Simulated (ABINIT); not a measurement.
# Quasiparticle gap of HgS (Cinnabar) in ABINIT, part 3 of 3

Aim: the G0W0 gap of HgS (Cinnabar) on PBE, step by step.

ABINIT 10.8.3; PBE and many-body steps on it, plane waves. Known limits of the many-body steps: not at the basis limit; no spin-orbit coupling; coarse k mesh.

So far. Step 3 (Bands along the symmetry lines): The gap is 1.407 eV, −0.034 eV from the run before at this level. Step 4 (Empty states on the mesh, 3×3×2 mesh, 159 bands): On this mesh the gap is 1.441 eV.

**5. Screening, 3×3×2 mesh, 145 bands, screening to 108.8 eV**

The RPA dielectric matrix is built and inverted for each q.

This step: RPA screening on PBE, plane waves, norm-conserving pseudopotentials.

Input file run.abi:

```
acell 3*1.0 Angstrom
rprim 
  4.145000000008 -0.000000000002 0.000000000000
  -2.072500000002 3.589675298694 0.000000000000
  0.000000000000 0.000000000000 9.496000000000
ntypat 2
znucl 80 16
natom 6
typat 1 1 1 2 2 2
xred 
  0.719800000000 0.000000000000 0.666666666667
  0.000000000000 0.719800000000 0.333333333333
  0.280200000000 0.280200000000 0.000000000000
  0.488900000000 0.000000000000 0.166666666667
  0.000000000000 0.488900000000 0.833333333333
  0.511100000000 0.511100000000 0.500000000000
pp_dirpath "pseudos"
pseudos "Hg.upf, S.upf"
ecut 29
ngkpt 3 3 2
nshiftk 1
shiftk 0 0 0
kptopt 1
chksymbreak 0
istwfk *1
occopt 1
irdwfk 1
optdriver 3
nband 145
ecuteps 4
inclvkb 2
awtr 1
symchi 1
indata_prefix "in"
outdata_prefix "out"
tmpdata_prefix "tmp"
```

Run with:

```
OMP_NUM_THREADS=1 mpirun -n 16 abinit run.abi > log
```

Numbers of over 12 decimals in the logs are rounded to 6 here.

The log of the run:

```text
.Version 10.8.3 of ABINIT. v10.8.2 released Aug 2026.

 Symmetries : space group P3_2 2 1 (#154); Bravais hP (primitive hexag.)
[... echo of the input left out ...]
== DATASET  1 ==================================================================
-   mpi_nproc: 16, omp_nthreads: 1 (-1 if OMP is not activated)

--- !DatasetInfo
iteration_state: {dtset: 1, }
dimensions: {natom: 6, nkpt: 6, mband: 145, nsppol: 1, nspinor: 1, nspden: 1, mpw: 7195, }
cutoff_energies: {ecut:  29.0, pawecutdg:  -1.0, }
electrons: {nelect:   7.80000000E+01, charge:   0.00000000E+00, occopt:   1.00000000E+00, tsmear:   1.00000000E-02, }

 SCREENING: Calculation of the susceptibility and dielectric matrices

 Based on a program developped by R.W. Godby, V. Olevano, G. Onida, and L. Reining.
 Incorporated in ABINIT by V. Olevano, G.-M. Rignanese, and M. Torrent.
.Using double precision arithmetic ; gwpc =  8

[... cell and pseudopotentials left out ...]
--------------------------------------------------------------------------------

 ==== K-mesh for the wavefunctions ====
 Number of points in the irreducible wedge :     6
[... list of points left out ...]
 Together with  6 symmetry operations and time-reversal symmetry
 yields    18 points in the full Brillouin Zone.

 ==== Q-mesh for the screening function ====
 Number of points in the irreducible wedge :     6
[... list of points left out ...]
 Together with  6 symmetry operations and time-reversal symmetry
 yields    18 points in the full Brillouin Zone.

 setmesh: FFT mesh size selected  =    24x   24x   60
          total number of points  =        34560

 vcoul_init : cutoff-mode = AUXILIARY_FUNCTION
 q-points for optical limit:   1
     1)      0.000010    0.000020    0.000030

- screening: taking advantage of time-reversal symmetry
- Maximum band index for partially occupied states nbvw = 39
- Remaining bands to be divided among processors   nbcw = 106
- Number of bands treated by each node ~6

 Number of electrons calculated from density =   78.0000; Expected =   78.0000
 average of density, n =  0.081805
 r_s =    1.4290
 omega_plasma =   27.5895 [eV]

 calculating chi0 at frequencies [eV] :
  1    0.000000E+00    0.000000E+00
  2    0.000000E+00    2.758954E+01

--------------------------------------------------------------------------------
  q-point number  1        q = ( 0.000000, 0.000000, 0.000000) [r.l.u.]
--------------------------------------------------------------------------------
[... chi0 elements left out ...]
 For q-point:  0.000010 0.000020 0.000030
  dielectric constant =   8.5154
  dielectric constant without local fields =   9.8703

  Average fulfillment of the sum rule on Im[epsilon] for q-point    1 :     56.38  [%]
[... wings left out ...]
  q-point number  2        q = ( 0.333333, 0.000000, 0.000000) [r.l.u.]
--------------------------------------------------------------------------------
[... chi0 elements left out ...]
  Average fulfillment of the sum rule on Im[epsilon] for q-point    2 :     57.83  [%]

 [... 4 further q-points ...]
```

Run time: 67 s. Hardware: 16 MPI ranks of Arm Neoverse N1, shared host; peak memory 4.9 GiB; 18 min of CPU time.

Numbers from this step:

```
ε∞ with local fields, on this mesh, along the program's q direction : 8.515
the same without local fields                                       : 9.870
plasma frequency                                                    : 27.59 eV
plane waves in the screening matrix                                 : 389
```

Local fields lower ε∞ by 14 %. On a Γ-centred mesh this coarse the value itself is usually too large, while a short band sum pulls it down.

**6. Self-energy, 3×3×2 mesh, 145 bands, screening to 108.8 eV**

The self-energy is evaluated for the states that the input lists, and the levels follow from it, in one-shot runs by the linearised quasiparticle equation.

This step: G0W0 on PBE, plane waves, norm-conserving pseudopotentials.

run.abi: that of step 5 with these lines changed.

```diff
@@ -27,8 +27,15 @@
 irdwfk 1
-optdriver 3
+optdriver 4
 nband 145
+gwcalctyp 0
+ecutsigx 29
+symsigma 1
+nkptgw 1
+kptgw 
+  0.0000000000 0.0000000000 0.0000000000
+bdgw 
+  38 42
 ecuteps 4
-inclvkb 2
-awtr 1
-symchi 1
+irdscr 1
+ppmodel 1
 indata_prefix "in"
```

The log of the run:

```text
.Version 10.8.3 of ABINIT. v10.8.2 released Aug 2026.

 Symmetries : space group P3_2 2 1 (#154); Bravais hP (primitive hexag.)
[... echo of the input left out ...]
== DATASET  1 ==================================================================
-   mpi_nproc: 16, omp_nthreads: 1 (-1 if OMP is not activated)

--- !DatasetInfo
iteration_state: {dtset: 1, }
dimensions: {natom: 6, nkpt: 6, mband: 145, nsppol: 1, nspinor: 1, nspden: 1, mpw: 7195, }
cutoff_energies: {ecut:  29.0, pawecutdg:  -1.0, }
electrons: {nelect:   7.80000000E+01, charge:   0.00000000E+00, occopt:   1.00000000E+00, tsmear:   1.00000000E-02, }

 SIGMA: Calculation of the GW corrections

 Based on a program developped by R.W. Godby, V. Olevano, G. Onida, and L. Reining.
 Incorporated in ABINIT by V. Olevano, G.-M. Rignanese, and M. Torrent.
.Using double precision arithmetic ; gwpc =  8

[... cell and pseudopotentials left out ...]
--------------------------------------------------------------------------------

 ==== K-mesh for the wavefunctions ====
 Number of points in the irreducible wedge :     6
[... list of points left out ...]
 Together with  6 symmetry operations and time-reversal symmetry
 yields    18 points in the full Brillouin Zone.

 ==== Q-mesh for screening function ====
 Number of points in the irreducible wedge :     6
[... list of points left out ...]
 Together with  6 symmetry operations and time-reversal symmetry
 yields    18 points in the full Brillouin Zone.

 vcoul_init : cutoff-mode = AUXILIARY_FUNCTION
 q-points for optical limit:   1
     1)      0.000010    0.000020    0.000030
 setmesh: FFT mesh size selected  =    36x   36x   90
          total number of points  =       116640

 Number of electrons calculated from density =   78.0000; Expected =   78.0000
 average of density, n =  0.081805
 r_s =    1.4290
 omega_plasma =   27.5895 [eV]

 === KS Band Gaps ===
  >>>> For spin  1
   Minimum direct gap =   1.4408 [eV], located at k-point      :   0.0000  0.0000  0.0000
   Fundamental gap    =   1.4408 [eV], Top of valence bands at :   0.0000  0.0000  0.0000
                                       Bottom of conduction at :   0.0000  0.0000  0.0000
 SIGMA fundamental parameters:
 PLASMON POLE MODEL  1
 number of plane-waves for SigmaX                 7195
 number of plane-waves for SigmaC and W            389
 number of plane-waves for wavefunctions          7195
 number of bands                                   145
 number of independent spin polarizations            1
 number of spinorial components                      1
 number of k-points in IBZ                           6
 number of q-points in IBZ                           6
 number of symmetry operations                       6
 number of k-points in BZ                           18
 number of q-points in BZ                           18
 number of frequencies for dSigma/dE                 9
 frequency step for dSigma/dE [eV]                0.25
 number of omega for Sigma on real axis              0
 max omega for Sigma on real axis  [eV]           0.00
 zcut for avoiding poles [eV]                     0.10

 EPSILON^-1 parameters (SCR file):
 dimension of the eps^-1 matrix on file            389
 dimension of the eps^-1 matrix used               389
 number of plane-waves for wavefunctions          7195
 number of bands                                   145
 number of q-points in IBZ                           6
 number of frequencies                               2
 number of real frequencies                          1
 number of imag frequencies                          1

 matrix elements of self-energy operator (all in [eV])

 Perturbative Calculation

--- !SelfEnergy_ee
iteration_state: {dtset: 1, }
kpoint     : [   0.000,    0.000,    0.000, ]
spin       : 1
KS_gap     :    1.441
QP_gap     :    2.290
Delta_QP_KS:    0.849
data: !SigmaeeData |
     Band     E0 <VxcDFT>   SigX SigC(E0)      Z dSigC/dE  Sig(E)    E-E0       E
       38   5.528 -14.925 -17.528   2.537   0.789  -0.267 -14.977  -0.051   5.477
       39   5.528 -14.925 -17.528   2.537   0.789  -0.267 -14.977  -0.051   5.477
       40   6.969 -14.971 -11.802  -2.182   0.807  -0.239 -14.174   0.797   7.766
       41   8.914 -11.785  -7.668  -3.280   0.819  -0.221 -11.100   0.685   9.599
       42   8.914 -11.785  -7.668  -3.280   0.819  -0.221 -11.100   0.685   9.599

== END DATASET(S) ==============================================================
================================================================================

 -outvars: echo values of variables after computation  --------
           etotal      0.0000000000E+00
            nband         145
             nkpt           6
          spgroup         154
 [... the other variables as echoed above ...]

 Calculation completed.
```

The job ended after 9.1 s (16 MPI ranks; peak memory 3 GiB; 2.4 min of CPU time).

Numbers from this step:

```yaml
g0w0_gap_on_the_points_computed: 2.289 eV
starting_gap_on_the_mesh: 1.441 eV
k_of_the_valence_top: 0, 0, 0
k_of_the_conduction_bottom: 0, 0, 0
z_at_the_valence_top: 0.789
z_at_the_conduction_bottom: 0.807
least_direct_g0w0_gap_on_the_computed_points: 2.289 eV
```

The gap on the mesh goes from 1.44 eV to 2.29 eV, a correction of +0.85 eV.

Limits: finite bands, cutoff and mesh; no spin-orbit coupling; coarse k mesh. v1 is the top filled band, c1 the lowest empty one. The levels before and after the correction (eV, zero at the valence-band top of each column):

```csv
,conduction bottom,valence top
Kohn-Sham,1.44,0.00
G0W0,2.29,0.00
```

```csv
,level,energy (eV)
Kohn-Sham,Γ v2-v1,0.000
Kohn-Sham,Γ c1,1.441
Kohn-Sham,Γ c2-c3,3.386
G0W0,Γ v2-v1,0.000
G0W0,Γ c1,2.289
G0W0,Γ c2-c3,4.122
```

**7. Where the time went**

Times are wall times on 16 MPI ranks of Arm Neoverse N1, shared host, good to a factor of about two.

| step | time | share | memory (GiB) |
| --- | --- | --- | --- |
| ground state | 39 s | 14 % | 1.5 |
| bands along the symmetry lines | 76 s | 27 % | 1.5 |
| empty states on the mesh | 88 s | 32 % | 1.2 |
| screening | 67 s | 24 % | 4.9 |
| self-energy | 9.1 s | 3 % | 3.0 |

**8. What came out**

| Quantity | Value |
| --- | --- |
| PBE gap | 1.41 eV, indirect (only 34 meV under the direct gap) |
| G0W0 gap on the mesh | 2.29 eV |
| G0W0 gap over the zone (rigid shift) | 2.26 eV |
| GW settings | 3×3×2 mesh, 145 bands, screening to 108.8 eV, Godby-Needs plasmon pole |
| known limits | not at the basis limit; no spin-orbit coupling; coarse k mesh |

In words: G0W0 moves the gap on the mesh from 1.44 eV to 2.29 eV (+0.85 eV), with Z of 0.79 and 0.81 at the edges. The mesh misses the band edges by 0.03 eV in all; a rigid shift gives 2.26 eV for the zone. Local fields lower the RPA ε∞ on this mesh from 9.87 to 8.52; a Γ-centred mesh this coarse tends to raise both, most where the direct gap is narrow, while a short band sum lowers them. Only 1 of the mesh's irreducible points was corrected, so a valley elsewhere could overtake. Bands and cutoff are finite, so the gap is not at the basis limit. The miss can reach some tenths of an eV and take either sign; the mesh is an error of its own. In the G0W0 run levels were corrected at 1 k point alone, so a gap called «on the mesh» is the least over those, and an edge elsewhere would be missed. The 3×3×2 mesh is coarse for this cell, which bears on the long-range parts of exchange and screening. The many-body steps are scalar-relativistic: spin-orbit coupling is not in them.

[Paths, hosts, dates, memory and timing lines, banners, echoed tables and standing remarks are left out of the program output.]

[Logs are printed without paths, hosts, clocks, repeated set-up lines and the standing remarks that a program may print on its own settings, such as how far it seeks lower states.]

[Runs of the session that timed out or met a known fault of the program may be left out.]

[Hosts, paths, dates, database ids (printed as entryN), source tags and the programs' standing remarks are cut or masked in the printed files.]

[G0W0 gaps are taken among the corrected bands and points alone; a level outside them can change the order at an edge.]

[Where the unnamed code stands beside ABINIT at settings called matched, ABINIT's density can come from a denser mesh and the files from another edition; pairs whose starting gaps differed by over 0.03 eV were left out, so agreement reads better than it is.]
